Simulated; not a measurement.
# C_Sn in SnO2 (P4_2/mnm), charge −1, part 2 of 2

How does the lattice of SnO2 (P4_2/mnm) respond to C_Sn at charge −1, and which states lie at the filling edge? The model is a cell of 72 host atoms with 1 Sn taken out and 1 C put in.

Plane-wave PAW DFT, r2SCAN; relaxation and single points of a defect supercell at fixed charge in a uniform background.

So far: The structure; Relaxation, r2SCAN.

**2. Relaxation, r2SCAN (continued)**

Level of this step: plane-wave PAW DFT, r2SCAN; relaxation of all atoms of a defect supercell at fixed charge in a uniform background; PAW set soft_1.

Relaxation path:

```
step  energy less that of the first step (eV)  largest force component (eV/Å)
   1                                   0.0000                          2.3013
   2                                  -1.7773                          1.0584
   3                                  -2.0972                          0.8318
   4                                  -2.5700                          2.1163
   5                                  -3.5597                          2.9005
   6                                  -4.5772                          2.2154
   7                                  -5.2171                          1.8473
   8                                  -5.7547                          1.5945
   9                                  -6.1295                          0.4767
  10                                  -6.1593                          0.9001
  11                                  -6.2121                          0.4505
  12                                  -6.3550                          1.1896
  13                                  -5.4265                          3.3122
  14                                  -6.3989                          1.5224
  15                                  -6.1081                          1.6555
  16                                  -6.4679                          0.5874
  17                                  -6.4285                          0.5463
  18                                  -6.4829                          0.1012
  19                                  -6.4841                          0.0405
  20                                  -6.4843                          0.0165
```

Relaxation steps 13, 15, 17 were tried and not accepted.

The atoms that moved most (Å, from the sites as typed, ahead of the random displacement, the mean shift of all atoms taken out):

```
atom      dx      dy      dz  length
 C68   0.470   0.471  -0.937   1.149
 O71  -0.238  -0.237  -0.236   0.410
 O45  -0.028   0.283   0.116   0.307
 O28   0.282  -0.028   0.116   0.306
Sn56  -0.016  -0.016  -0.206   0.207
Sn62  -0.032  -0.032  -0.194   0.199
 O47  -0.064   0.085   0.072   0.128
 O29   0.085  -0.064   0.072   0.128
```

The largest force component ends at 0.0165 eV/Å, within the tolerance of 0.02 eV/Å. The energy fell by 6.48 eV, counted from the randomly displaced start.

Neighbours of C68 at the end:

```
atom  distance (Å)
 O71         1.269
 O45         1.309
 O28         1.309
Sn62         2.558
 O65         2.655
Sn61         2.859
 O18         2.931
 O34         2.989
 O51         2.990
```

Among the atoms that came to bonding distance: O28–C68 1.31 Å (from 2.07); O45–C68 1.31 Å (from 2.07); O71–C68 1.27 Å (from 2.06).

**3. Single point on the relaxed structure**

Defect states can disperse in a cell of this size, so the energy is taken again at a 2×2×2 shifted mesh, on the relaxed structure. This run also reports how far each state near the gap is spread, and the spin density at the nuclei.

The sampling is now a 2×2×2 shifted mesh.

qm1_M1.point/input.yaml

```yaml
crystal:
  checkpoint: "../qm1_M1.relax.run"
  host: checkpoint
total_charge: -1
basis:
  ecutwfc: 500
  xc_grid: 2
hamiltonian:
  xc: r2scan
  pseudopotentials: { kind: paw, paw: { folder: soft_1 } }
kpoints:
  mp_grid: { grid: [2, 2, 2], shift: [0.5, 0.5, 0.5] }
magnetization:
  spin_polarized: true
  initial_magnetization: 1
  spin_locking: { lock_magnetization: hard }
scf:
  occupations: { method: fermi_dirac, width: 0.01 }
  max_iter: 60
output:
  forces: true
  eigenvalues: true
  charged_corrections:
    epsilon: [4.6, 4.6, 4.91]
    static_epsilon: [13.48, 13.48, 10.42]
    defect_position: [0.5, 0.5, 0.666667]
  eigenstates: { localisation: true }
  populations: true
  efg: {}
  band_densities: [{ bands: [v1, v1] }, { bands: [c1, c1] }]
  write_density: true
  write_potential: true
  volumetric_format: npy
  elf: true
checkpoint:
  read: "../qm1_M1.relax.run"
  write: "../qm1_M1.point.run"
  compress: false
  write_wavefunctions: false
  write_every: 100000
```

The run is started by

```sh
$ dft run input.yaml --threads 4 --pin off --max-ram 15073MiB --backend cpu --events-out ev --progress --plain --runs-dir out
```

Numbers of over 12 decimals in the logs are rounded to 6 here.

The program printed:

```text
[...]
crystal.checkpoint: the structure is that of <dir>, a `relax` run, at its step 20: its result, under r2scan at a charge of -1 e; 72 atoms read, 0 with a starting moment; crystal.structure_sha256 for this input is
Sn: output.efg is read without spin–orbit coupling, which moves field gradients at and beside such atoms by some per cent and up to a factor of two; PAW files take it under magnetization.noncollinear and magnetization.spin_orbit
[...]
Crystal: 72 atoms, lattice volume = 869.415 Å³
Basis set: ecut = 500 eV, 22119 PW (Γ), exchange–correlation on 144×144×144 points (8 copies of the dense FFT grid, shifted against one another)
Bands: 380, of which v1, the nominal top of the filled ones, is band 308 counted from 1 (307 counted from 0)
Symmetry: 1 space group operations
[...]
k-points: 4 of 8 (time reversal used)
[...]
Stability of the state it starts from, as read at its close in the collinear treatment: not read, because the mixer in use, unlike msr1, does not test its closes by its own steps (another_mixer); its run was given moments
Starting moments: Σ|m| = 1 μB on 72 of 72 sites; this step starts from the density that it was given
[...]
SCF iter   8: F=-166425.968798 eV  HF=-166425.968798 eV  |F-HF|=3.80e-8  |Δ(HF+E_count)|=   7.57e-8  Δρ=1.72e-6 (↑1.56e-6 ↓1.72e-6)  dr2=5.44e-8  dr2_τ=8.18e-10  dr2_m=4.93e-10  M=1.000 μB ∫|m|=1.068 μB  ethr=1.63e-11  ⟨swp⟩=14.5  Hψ=23153  notcnv=0
SCF 1 converged in 8 iterations: F = -166425.968798 eV  dr2 = 5.44e-8
[...]
this state was not tested for a lower state beside it, because the mixer in use, unlike msr1, does not test its closes by its own steps (another_mixer; see scf.mixing.algorithm and scf.lower_state_search)
SCF converged after 8 iterations
Magnetization: 1.0000 μB (308.0000 up, 307.0000 down)
Absolute magnetization: 1.0533 μB (∫|ρ↑−ρ↓|, with the PAW one-centre terms)
[...]
Per-site moments (μB) at R_I (Å): [(0.00589482, 0.843897), (0.00706177, 0.840420), (0.00722645, 0.847615), [... 69 left out ...]
Free energy (F): -166425.968798 eV
[...]
Internal energy: -166425.968798 eV  (E = F + TS)
E sigma→0 (E₀):  -166425.968798 eV
Fermi energy:    11.350370 (↑ 11.862257, ↓ 10.247065) eV
[...]
--- Forces (eV/Å), atoms counted from 1 ---
  atom   1  Sn     0.00500040     0.00509970     0.01137884
  atom   2  Sn     0.00192846     0.00180339     0.00569022
  [... 15 atoms left out ...]
  atom  18  O     -0.00461803    -0.00440806    -0.00802009
  [... 9 atoms left out ...]
  atom  28  O      0.01854009     0.00787683     0.02999402
  [... 5 atoms left out ...]
  atom  34  O     -0.00340476     0.00898200    -0.00206361
  atom  35  O      0.00440183     0.00613301     0.01097208
  [... 9 atoms left out ...]
  atom  45  O      0.00777708     0.01731987     0.02915502
  [... 5 atoms left out ...]
  atom  51  O      0.00905278    -0.00306333    -0.00209610
  [... 4 atoms left out ...]
  atom  56  Sn    -0.00500279    -0.00506409     0.00490334
  [... 5 atoms left out ...]
  atom  62  Sn    -0.00850606    -0.00871274    -0.02735740
  [... 5 atoms left out ...]
  atom  68  C     -0.05634568    -0.05864280    -0.03240972
  [... 2 atoms left out ...]
  atom  71  O      0.04580265     0.04675287     0.06778070
  [... 1 atom left out ...]
  max |Σ_I F_I| component: 2.60e-3 eV/Å
--- PAW observables at the nuclei: V_zz in 10²¹ V/m², potentials from the cell's mean, atoms counted from 1 ---
  [... 34 lines on atoms farther from the defect left out ...]
  atom  18  O  V_zz =    +9.384954   η = 0.9438   by run symmetry: allowed
            electrostatic potential = -628.084027 V   contact ρ = 2157.355430 e/Å³   contact ρ_s (e/Å³): all electrons +0.120314, valence +0.144286
  [... 18 lines on atoms farther from the defect left out ...]
  atom  28  O  V_zz =   +13.404399   η = 0.7302   by run symmetry: allowed
[...]
atom  34  O  V_zz =   +10.941933   η = 0.4658   by run symmetry: allowed
[...]
atom  35  O  V_zz =   -10.835694   η = 0.3012   by run symmetry: allowed
[...]
atom  45  O  V_zz =   +13.402273   η = 0.7306   by run symmetry: allowed
[...]
atom  51  O  V_zz =   +10.942229   η = 0.4657   by run symmetry: allowed
[...]
atom  56  Sn V_zz =    +8.243084   η = 0.9457   by run symmetry: allowed
[...]
atom  62  Sn V_zz =    -5.927421   η = 0.7173   by run symmetry: allowed
[...]
atom  68  C  V_zz =    +2.801032   η = 0.2024   by run symmetry: allowed
[...]
atom  71  O  V_zz =   -16.247392   η = 0.7144   by run symmetry: allowed
[...]
F Makov-Payne    = n/a  (the rows are of the electrons' constant alone; dft place-levels tells what screens the charge)
[...]
--- Band table (eV; the first three rows and the last of 8) ---
[...]
[... further k-points left out ...]
--- Löwdin populations: 72 sites ---
  site symbol       q [e]    m [muB]
     0     Sn     12.1712     0.0198
     1     Sn     12.1718     0.0240
  [... 15 atoms left out ...]
    17      O      6.8741     0.0165
  [... 9 atoms left out ...]
    27      O      6.5032     0.0024
  [... 5 atoms left out ...]
    33      O      6.8990     0.0114
    34      O      6.8591     0.0074
  [... 9 atoms left out ...]
    44      O      6.5031     0.0024
  [... 5 atoms left out ...]
    50      O      6.8990     0.0114
  [... 4 atoms left out ...]
    55     Sn     12.1687     0.0153
  [... 5 atoms left out ...]
    61     Sn     12.1815     0.0429
  [... 5 atoms left out ...]
    67      C      3.1998     0.0264
  [... 2 atoms left out ...]
    70      O      6.4833     0.0022
  [... 1 atom left out ...]
  spilling = 0.005260 (of n_electrons = 615.000000)
--- Band densities, each state counted as filled ---
  window                                       electrons  max residual (eV)  cut levels
  bands: [v1, v1]                    1.000000 + 1.000000             2.1e-4           0
  bands: [c1, c1]                    1.000000 + 1.000000             3.5e-4           0
```

Elapsed: 8.3 min, on 4 threads of Arm Neoverse V1, shared host; peak memory 7.9 GiB.

In the SCF lines HF is the Harris–Foulkes energy and dr2 the Hartree energy of the density residual, in eV; the loop may stop once dr2 is under the threshold and the program's other checks hold. Hψ counts applications of the Hamiltonian.

Under r2SCAN at a 2×2×2 shifted mesh the largest force component on this structure is 0.07 eV/Å.

From eigenstates.tsv, first k-point; energies on the run's zero. The participation number counts the atoms that a state is spread over, of 72; bands count from 0.

```
spin  band  energy (eV)  occupation  participation  largest share on  share
down   301        8.309        1.00            6.8               O18   0.32
down   302        8.633        1.00            5.7               O34   0.28
down   303        8.756        1.00            5.9               O18   0.31
down   304        8.859        1.00            5.4               O34   0.27
down   305        8.889        1.00            5.1               O34   0.29
down   306        9.111        1.00            4.4               O34   0.28
down   307       11.393        0.00           66.1              Sn67   0.03
down   308       12.489        0.00           19.5               C68   0.14
down   309       12.812        0.00           42.0              Sn43   0.06
down   310       12.979        0.00           21.7              Sn67   0.17
down   311       13.390        0.00           38.8               C68   0.08
  up   302        8.609        1.00            5.8               O34   0.27
  up   303        8.734        1.00            6.1               O18   0.30
  up   304        8.838        1.00            5.4               O34   0.26
  up   305        8.867        1.00            5.0               O34   0.30
  up   306        9.092        1.00            4.4               O34   0.29
  up   307       11.333        1.00           65.7              Sn67   0.04
  up   308       12.387        0.00           18.4               C68   0.15
  up   309       12.764        0.00           41.8              Sn43   0.06
  up   310       12.908        0.00           20.5              Sn67   0.18
  up   311       13.327        0.00           39.3               C68   0.08
  up   312       13.503        0.00           57.7              Sn62   0.03
```

Under r2SCAN at the first k-point of a 2×2×2 shifted mesh, the highest filled state is spin up, spread over 66 of 72 atoms, and the lowest empty one, 0.06 eV above it, is spin down, spread over 66 of 72 atoms.

Löwdin populations of the atoms near the centre, and their excess over far atoms of the same element, which can also hold differences between inequivalent host sites (the log counts sites from 0):

```
atom  distance from the centre (Å)  electrons  excess
 C68                          1.15      3.200       -
 O71                          1.74      6.483  -0.386
 O28                          1.85      6.503  -0.366
 O45                          1.85      6.503  -0.366
 O18                          2.11      6.874   0.005
 O34                          2.14      6.899   0.030
 O51                          2.14      6.899   0.030
Sn56                          2.99     12.169  -0.003
```

The atoms' spheres hold 0.57 of the 1 μB, none over 0.02 μB.

Isotropic hyperfine couplings from the contact spin densities (Fermi contact term with core polarisation, no dipolar part), the largest:

```
atom  isotope  distance from the centre (Å)  contact spin density (e/Å³)  A (MHz)
Sn61    119Sn                          3.82                         9.62  -2388.9
Sn67    119Sn                          3.79                         8.96  -2225.5
Sn62    119Sn                          3.40                         8.38  -2080.5
Sn43    119Sn                          3.75                         6.05  -1502.9
Sn25    119Sn                          3.75                         6.04  -1501.2
Sn55    119Sn                          5.85                         5.74  -1424.8
Sn14    119Sn                          6.70                         5.65  -1402.5
Sn44    119Sn                          5.72                         5.47  -1359.0
Sn26    119Sn                          5.72                         5.47  -1358.9
 Sn2    119Sn                          7.43                         5.10  -1267.1
```

Spin density in the ab plane at fractional z = 0.667, through the centre, with atoms of Sn and O within 0.45 Å of it.

Values in units of 1e-2 e/Å³, 13 rows by 16 columns, each cell a mean:
```
 0.1  0.3  0.1  0.0  0.0  0.0  0.2  0.2  0.1  0.3  0.1  0.0  0.0  0.1  0.4  0.3
 0.3  0.2  0.1  0.0  0.2  1.1  0.3  0.1  0.2  0.1  0.1  0.0  0.4  1.2  0.1  0.3
 0.0  0.0  0.0  0.0  0.1  0.7  0.2  0.0  0.0  0.0  0.1  0.1  0.3  2.2  0.3  0.0
 0.0  0.0  0.4  0.1  0.0  0.0  0.0  0.0  0.0  0.0  0.0  0.2  0.2  0.0  0.0  0.0
 0.1  0.1  1.2  0.3  0.0  0.0  0.0  0.0  0.0  0.2  1.1  0.0  0.1  0.1  0.1  0.1
 0.2  0.2  0.1  0.0  0.0  0.0  0.0  0.2  0.6  0.0  0.1  0.0  0.0  0.1  0.2  0.3
-0.2  0.3  0.1  0.0  0.0  0.0  0.0  0.2  0.6  0.3  0.0  0.0  0.0  0.1  0.3  0.0
 0.2  0.2  0.1  0.0  0.0  0.4  0.3  0.1  0.1  0.1  0.0  0.0  0.0  0.3  0.1  0.2
 0.1  0.1  0.0  0.0  0.6  2.7  0.6  0.0  0.0  0.0  0.0  0.0  0.1  1.4  0.5  0.0
 0.0  0.0  0.0  0.0  0.1  0.5  0.1  0.0  0.0  0.0  0.0  0.0  0.0  0.1  0.0  0.0
 0.0  0.2  0.5  0.1  0.0  0.0  0.0  0.0  0.0  0.1  0.9  0.4  0.0  0.0  0.0  0.0
 0.1  0.1  0.7  0.1  0.0  0.0  0.1  0.2  0.2  0.1  0.6  0.3  0.0  0.1  0.2  0.2
-0.2  0.1  0.0  0.0  0.0  0.1  0.3  0.0 -0.1  0.3  0.1  0.0  0.0  0.1  0.4  0.1
```
Columns run along a (9.5 Å), rows up along b (9.5 Å). Atoms in or near the plane, at fractional coordinates: Sn at (0.00, 0.00), O at (0.15, 0.15), O at (0.34, 0.34), Sn at (0.00, 0.50), O at (0.15, 0.65), O at (0.34, 0.85), Sn at (0.50, 0.00), O at (0.65, 0.15), O at (0.85, 0.34), O at (0.63, 0.63), O at (0.84, 0.84).

Electrostatic potential energy in the ab plane at fractional z = 0.667, through the centre, with atoms of Sn and O within 0.45 Å of it. With pseudopotentials it is smooth inside the atoms' cores, unlike the true potential.

Ten even steps from '_' (-28 eV) to '@' (17 eV), each cell a mean:
```
@@==::**%%@@@@@@@@%%##::==%%##::==%%@@@@@@@@@@%%==::##
::::++##%%@@@@@@%%****++::::::--##%%@@@@@@@@%%##**--::
++**##%%@@@@@@##::__..**##****##%%%%@@@@@@++....++##**
%%%%%%@@@@%%%%**______++%%%%%%%%@@@@@@@@%%::____--%%%%
@@@@@@@@%%%%%%##--..--%%@@@@@@@@@@@@%%%%%%==____++@@@@
@@@@@@@@%%%%%%%%%%%%@@@@@@@@@@@@@@@@%%%%%%%%####@@@@@@
@@@@@@**==**%%%%%%@@@@@@@@@@@@@@@@%%%%%%%%%%%%@@@@@@@@
@@@@**____..##%%%%@@@@@@@@@@@@%%==::++%%%%%%%%@@@@@@@@
##%%++____..##@@@@@@@@@@@@@@%%++____::%%@@@@@@@@%%%%%%
--==**==--**@@@@@@@@@@@@@@@@%%++..__==%%@@@@@@%%##**==
==::--##%%@@@@@@@@@@@@@@@@%%%%######%%@@@@@@@@%%**::--
@@**::**%%@@@@@@@@@@@@@@@@%%%%%%%%@@@@@@@@@@@@%%==::%%
@@++::**%%@@@@@@@@@@@@@@@@@@@@@@@@@@@@@@@@@@@@%%++::##
::::++##%%@@@@@@@@%%@@@@@@@@@@@@@@@@@@@@@@@@%%##**==::
++**##%%@@@@@@%%--..--%%@@@@@@@@@@@@@@@@@@##..__--##**
%%%%%%@@@@@@@@**____..**@@@@@@@@@@@@@@@@%%==____..##%%
@@@@@@@@@@%%%%##::__--%%@@@@@@@@@@@@%%%%%%**....==%%@@
@@@@@@@@%%%%%%%%%%##%%@@@@@@@@@@@@@@%%%%%%%%####@@@@@@
@@@@@@##++##%%%%%%@@@@@@@@@@@@@@%%++++##%%%%%%@@@@@@@@
@@@@**..__::##%%%%@@@@@@@@@@@@%%--____--%%%%%%@@@@@@@@
%%%%==____..##@@@@@@%%%%%%##%%##::____--%%@@@@%%%%%%%%
--++**--::**@@@@@@%%%%**==----++++--==##@@@@@@%%##**--
==::==##%%@@@@@@@@%%##--::++==::++%%@@@@@@@@@@%%++::--
@@++::**%%@@@@@@@@%%**::**@@@@--==%%@@@@@@@@@@##==--@@
```
Columns run along a (9.5 Å; values clipped at the 3rd and 97th percentile), rows up along b (9.5 Å). Atoms in or near the plane, at fractional coordinates: Sn at (0.00, 0.00), O at (0.15, 0.15), O at (0.34, 0.34), Sn at (0.00, 0.50), O at (0.15, 0.65), O at (0.34, 0.85), Sn at (0.50, 0.00), O at (0.65, 0.15), O at (0.85, 0.34), O at (0.63, 0.63), O at (0.84, 0.84).

Valence density in the ab plane at fractional z = 0.667, through the centre, with atoms of Sn and O within 0.45 Å of it. It is the smooth field of the valence electrons, not physical close to the nuclei.

Ten even steps from '0' (0 e/Å³) to '9' (11 e/Å³), each cell a mean:
```
740000000000476200000000026
210000000000111000000000001
000000002421000000000132100
000000003641000000000265200
000000001210000000000133100
000000000000000000000000000
000110000000000000000000000
001352000000000012100000000
001463000000000145200000000
000121000000000123100000000
420000000000000000000000013
951000000000000000000000027
841000000000000000000000026
210000000000000000000000001
000000002320000000000023100
000000013641000000000156300
000000002320000000000023100
000000000000000000000000000
000010000000000001100000000
001342000000000025410000000
001463000000000025510000000
000121000000000011100000000
420000000000243100000000013
951000000001598200000000027
```
Columns run along a (9.5 Å), rows up along b (9.5 Å). Atoms in or near the plane, at fractional coordinates: Sn at (0.00, 0.00), O at (0.15, 0.15), O at (0.34, 0.34), Sn at (0.00, 0.50), O at (0.15, 0.65), O at (0.34, 0.85), Sn at (0.50, 0.00), O at (0.65, 0.15), O at (0.85, 0.34), O at (0.63, 0.63), O at (0.84, 0.84).

From the caveats of place-levels on the r2SCAN run of this state at a 2×2×2 shifted mesh, each cut to its opening words:

- charge −1 (1 μB): it parts from the run at its places by a charge that spreads by about 3.4 Å along one vector (1.7 Å or more is wide), by its potential at epsilon [4.6, 4.6, [...]
- charge −1 (1 μB): a band-filling correction moves a carrier to the host's band edge, which changes its energy by -0.916 eV
- charge −1 (1 μB): the far atoms show a dipole or second moment of the defect's charge, for which the correction takes or leaves out 0.146 eV: further moments aren't read, and [...]
- charge −1 (1 μB): its displacements don't fall off away from the defect: farther atoms stand 0.023 Å off the host's places
- charge −1 (1 μB): flagged: stability check not made

**4. Results**

```yaml
charge: −1
total_moment: 1.00 μB, locked in the input
energy_gained_in_the_first_finished_relaxation_of_this_state_as_set_up: 6.48 eV, from the randomly displaced start
largest_displacement_from_the_ideal_sites: 1.15 Å
neighbours_of_c68: O 1.27, O 1.31, O 1.31, Sn 2.56, O 2.65, Sn 2.86 Å
move_of_c68_off_its_site: 1.15 Å
highest_filled_state_at_the_first_k_point: spin up, spread over 66 of 72 atoms
lowest_empty_state_at_the_first_k_point: 0.06 eV above it, spin down, spread over 66 of 72 atoms
```

In words: At charge −1 the cell relaxes by 6.48 eV from its start (a figure that depends in part on that start) in its first finished relaxation; after the last one (r2SCAN) atoms stand up to 1.15 Å from the ideal sites; at the first k-point the highest filled state is spread over 66 of 72 atoms and the lowest empty one lies 0.06 eV above it. place-levels (r2SCAN) holds charge −1 at 1 μB, and puts (0/−1) at 1.82 eV (with band filling) above the valence top, with a gap of 1.80 eV. The energy fell by 6.484 eV from the randomly displaced start; against the sites as typed, C68 ends farthest off, by 1.15 Å, once the mean shift is taken out. C68 ends 1.15 Å from where it was put, so the defect's name tells the start alone. Against a neutral run at the same places, place-levels reads the difference in charge as wide (3.38 Å where it is widest against the cell, wide from 1.66 Å); the carrier so read can be that of either run. Under r2SCAN at a 2×2×2 shifted mesh, the place-levels run that reads this state adds a band-filling term of -0.92 eV, which it does where it finds carriers beyond a band edge of the host. Under r2SCAN the spin or a carrier reads as spread out; as far as it is, those hyperfine couplings shrink as the cell grows and aren't those of a centre alone. Limits: r2SCAN makes the gap too small and tends to spread out bound carriers; spin–orbit coupling, which can matter with heavy atoms, is left out.

[Logs are printed without paths, hosts, clocks, repeated set-up lines and the standing remarks that a program may print on its own settings, such as how far it seeks lower states.]

[Hosts, paths, dates, database ids (printed as entryN), source tags and the programs' standing remarks are cut or masked in the printed files.]

[A defect's name tells the site on which it was built; relaxed atoms can leave that site.]

[For some hosts the program warned that the k-mesh of the response run may be too coarse for force constants and the static dielectric constant; such warnings are not shown here.]
